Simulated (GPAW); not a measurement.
**Cost against accuracy in the optics of PbS (Galena)**

Aim: to see which settings the spectrum of PbS (Galena) depends on, and what each costs. The cell comes from an older database entry, whose edges can differ from later determinations, mostly by under a per cent.

Method: DFT, LDA, plane-wave PAW (GPAW data sets), scalar-relativistic, RPA, optical limit, in GPAW 26.7.0.

This is a report of a sequence of runs, with most program output left out.

The database entry behind the starting cell differs from later determinations by our own check (about 0.1 % short), so it need not match the best structure at ambient conditions.

## Step 1: The starting structure

Symmetry: Fm-3m, No. 225, cubic system. Conventional cell: a = 5.931 Å, b = 5.931 Å, c = 5.931 Å, α = 90.00°, β = 90.00°, γ = 90.00°. Pb has 6 S at 2.97 Å nearest. Nearest to S lie 6 Pb at 2.97 Å. Farther neighbours and most contacts between anions are not listed.

As a file:

```cif
data_structure
_symmetry_space_group_name_H-M 'Fm-3m'
_symmetry_Int_Tables_number 225
_cell_length_a 5.9315
_cell_length_b 5.9315
_cell_length_c 5.9315
_cell_angle_alpha 90.000
_cell_angle_beta 90.000
_cell_angle_gamma 90.000
_cell_volume 208.69
loop_
_atom_site_label
_atom_site_type_symbol
_atom_site_symmetry_multiplicity
_atom_site_Wyckoff_symbol
_atom_site_fract_x
_atom_site_fract_y
_atom_site_fract_z
_atom_site_occupancy
Pb1 Pb 4 a 0.00000 0.00000 0.00000 1
S1 S 4 b 0.50000 0.00000 0.00000 1
```

## Step 2: Ground state

The self-consistent density comes first; it also tells whether there is a gap, which decides the occupations and the need for a Drude term.

This step: DFT, LDA, plane-wave PAW (GPAW data sets), scalar-relativistic, ground state (GPAW 26.7.0).

gs.py

```python
from ase import Atoms
from ase.dft.bandgap import bandgap
from gpaw import GPAW, PW, FermiDirac

atoms = Atoms(['Pb', 'S'],
              cell=[[0.000000000000, 2.965750000000, 2.965750000000],
                    [2.965750000000, 0.000000000000, 2.965750000000],
                    [2.965750000000, 2.965750000000, 0.000000000000]],
              scaled_positions=[[0.000000000000, 0.000000000000, 0.000000000000],
                                [0.500000000000, 0.500000000000, 0.500000000000]],
              pbc=[True, True, True])
atoms.calc = GPAW(mode=PW(500), xc='LDA', kpts={'size': (7, 7, 7), 'gamma': True},
                  occupations=FermiDirac(0.05), maxiter=150, txt='gs.txt')
print('energy (eV)', atoms.get_potential_energy())
print('Fermi level (eV)', atoms.calc.get_fermi_level())
print('valence electrons', atoms.calc.get_number_of_electrons())
print('gap (eV)', bandgap(atoms.calc, output=None)[0])
print('direct gap (eV)', bandgap(atoms.calc, direct=True, output=None)[0])
atoms.calc.write('gs.gpw')
```

Command:

```bash
$ OMP_NUM_THREADS=1 python gs.py
```

The job ended after 8.2 s (1 thread of Arm Neoverse V1, shared host; peak memory 0.14 GiB).

Numbers from this step:

| Quantity | Value |
| --- | --- |
| energy | -10.23 eV |
| Fermi energy | 6.061 eV |
| gap on the k-mesh | 0.8675 eV |
| direct gap on the mesh | 0.8675 eV |
| electrons | 20 |

There is a gap, 0.87 eV on this mesh (points off the mesh can give less), so no carriers' term is needed.

## Step 3: Bands for the response

The response needs many more empty bands than the density does.

This step: DFT, LDA, plane-wave PAW (GPAW data sets), scalar-relativistic, bands at fixed density (GPAW 26.7.0).

nscf.py

```python
from ase.dft.bandgap import bandgap
from gpaw import GPAW, FermiDirac

calc = GPAW('gs.gpw').fixed_density(kpts={'size': (16, 16, 16), 'gamma': True}, nbands=43, convergence={'bands': 37},
                                    occupations=FermiDirac(0.001), txt='nscf.txt')
print('gap (eV)', bandgap(calc, output=None)[0])
print('direct gap (eV)', bandgap(calc, direct=True, output=None)[0])
print('top band over the Fermi level (eV)', min(calc.get_eigenvalues(kpt=k)[36] for k in range(len(calc.get_ibz_k_points()))) - calc.get_fermi_level())
calc.write('full.gpw', mode='all')
```

Command:

```bash
$ OMP_NUM_THREADS=1 python nscf.py
```

The job ended after 4.9 min (1 thread; peak memory 0.32 GiB).

Read-outs, printed or worked out from the files:

* gap on the k-mesh: 0.1870 eV
* direct gap on the mesh: 0.1870 eV

## Step 4: Dielectric function, RPA

Transitions between filled and empty bands, summed over the zone, give the optical response, so mesh, band count and broadening shape it.

The induced potential is part of this response.

This step: DFT, LDA, plane-wave PAW (GPAW data sets), scalar-relativistic, RPA, optical limit (GPAW 26.7.0).

df.py

```python
from gpaw.response.df import DielectricFunction

df = DielectricFunction('full.gpw', frequencies={'type': 'nonlinear', 'domega0': 0.03, 'omega2': 8},
                        ecut=80,
                        eta=0.1,
                        nbands=37,
                        txt='df.txt')
for direction in ['x']:
    df.get_dielectric_function(xc='RPA', direction=direction, filename=f'df_{direction}.csv')
```

Command:

```bash
$ OMP_NUM_THREADS=1 python df.py
```

Elapsed: 33 s, on 1 thread; peak memory 0.32 GiB.

Numbers from this step:

```
electronic dielectric constant ε∞, mean over x, y and z (by symmetry where fewer were run) : 23.59
centre of weight of the strongest loss peak in the window                                  : 15.38 eV
```

Sum at mesh points, not converged in k; values under the direct gap are tails of Lorentzian lines. Table of Im ε, E ∥ x by photon energy; read off at these points:

| photon energy (eV) | Im ε, E ∥ x |
| --- | --- |
| 0.0 | 0 |
| 0.2 | 5.51 |
| 1.0 | 3.44 |
| 2.0 | 16.6 |
| 3.0 | 31.3 |
| 4.0 | 11.5 |
| 5.0 | 4.44 |
| 6.0 | 2.88 |
| 7.0 | 2.82 |
| 8.0 | 1.93 |
| 9.0 | 2.07 |
| 10.0 | 1.74 |
| 11.0 | 1.33 |
| 12.0 | 1.23 |
| 13.0 | 1.51 |
| 14.0 | 0.640 |
| 15.0 | 0.418 |
| 16.0 | 0.351 |
| 17.0 | 0.291 |
| 18.0 | 0.467 |
| 19.0 | 0.723 |
| 20.0 | 0.557 |
| 21.0 | 0.658 |
| 22.0 | 0.309 |
| 23.0 | 0.230 |
| 24.0 | 0.233 |

The most distinct maxima of the Im ε, E ∥ x lie at 0.18 and 2.94 eV, the highest at 2.94 eV. 

## Step 5: Broadening, 0.02 eV

Only the lines' width or shape changes, not the transitions.

df.py: that of step 4 with these lines changed.

```diff
@@ -4,3 +4,3 @@
                         ecut=80,
-                        eta=0.1,
+                        eta=0.02,
                         nbands=37,
```

Command:

```bash
$ OMP_NUM_THREADS=1 python df.py
```

Elapsed: 32 s, on 1 thread; peak memory 0.32 GiB.

This step gave:

* electronic dielectric constant ε∞, mean over x, y and z (by symmetry where fewer were run): 25.04
* centre of weight of the strongest loss peak in the window: 15.39 eV

The Im ε has structure finer than the step of the table below, so its rows give means over 0.5 eV, whole bins alone (the curve runs from 0 to 25.0 eV). Peaks (eV: height): base run 0.18: 5.63, 2.94: 34.3; broadening, 0.02 eV 0.18: 21.2, 0.75: 16.8, 2.02: 27.2, 2.17: 28.9, 2.62: 42.4, 2.94: 47.8, 3.26: 36.3.

The runs together. Im ε against photon energy; means over each step:

```
photon energy (eV)  base run  broadening, 0.02 eV
               0.5      2.53                 1.82
               1.0      4.42                 4.21
               1.5      8.47                 8.40
               2.0      15.2                 15.6
               2.5      24.6                 26.0
               3.0      28.9                 31.6
               3.5      16.4                 16.3
               4.0      10.7                 10.8
               4.5      7.53                 7.41
               5.0      4.51                 4.06
               5.5      3.80                 3.71
               6.0      2.90                 2.81
               6.5      2.39                 2.20
               7.0      2.72                 2.76
               7.5      2.18                 2.09
               8.0      1.99                 1.89
               8.5      2.49                 2.61
               9.0      2.10                 2.09
               9.5      1.81                 1.77
              10.0      1.65                 1.64
              10.5      1.43                 1.41
              11.0      1.34                 1.31
              11.5      1.26                 1.25
              12.0      1.23                 1.22
              12.5      1.17                 1.14
              13.0      1.34                 1.46
              13.5     0.783                0.717
              14.0     0.619                0.597
              14.5     0.501                0.478
              15.0     0.422                0.395
              15.5     0.386                0.371
              16.0     0.346                0.331
              16.5     0.286                0.261
              17.0     0.294                0.272
              17.5     0.363                0.346
              18.0     0.461                0.451
              18.5     0.606                0.612
              19.0     0.716                0.748
              19.5     0.655                0.663
              20.0     0.566                0.559
              20.5     0.558                0.551
              21.0     0.636                0.673
              21.5     0.481                0.485
              22.0     0.314                0.294
              22.5     0.266                0.256
              23.0     0.233                0.222
              23.5     0.234                0.227
              24.0     0.236                0.230
              24.5     0.243                0.241
```

ε∞ goes from 23.6 to 25.0 and the centre of weight of the strongest loss peak stays at 15.4 eV, at about the same cost with the bands' step included (this step alone took 32 s, against 33 s).

## Step 6: What came out

```yaml
electronic_dielectric_constant_eps_infinity_mean_over_x_y_and_z_by_symmetry_where_fewer_were_run_rpa: 23.6
centre_of_weight_of_the_strongest_loss_peak_in_the_window_first_axis: 15.4 eV
```

**Reading.** ε∞ moves in “broadening, 0.02 eV” (+6 %). On the mesh the gap is 0.19 eV and the least direct gap 0.19 eV. Excitons and phonon-assisted transitions are missing; LDA gaps are as a rule too small, which pulls the onset down and ε∞ up, while the missing spin-orbit coupling works the other way with such heavy atoms. Spin-orbit coupling is left out although heavy atoms are present. The gap is small and seen on the mesh alone; bands may touch between the points, and no carriers' term was added. In the base run the sum runs over mesh points 0.11 Å⁻¹ apart with no interpolation, so peaks are partly noise of the mesh; over so small a direct gap single mesh points weigh heavily, so ε∞, n and their changes from run to run can be far off.

[Machine, clock and banner lines and Python warnings are left out of the logs.]

[Logs are printed without paths, hosts, clocks, repeated set-up lines and the standing remarks that a program may print on its own settings, such as how far it seeks lower states.]

[Hosts, paths, dates, database ids (printed as entryN), source tags and the programs' standing remarks are cut or masked in the printed files.]
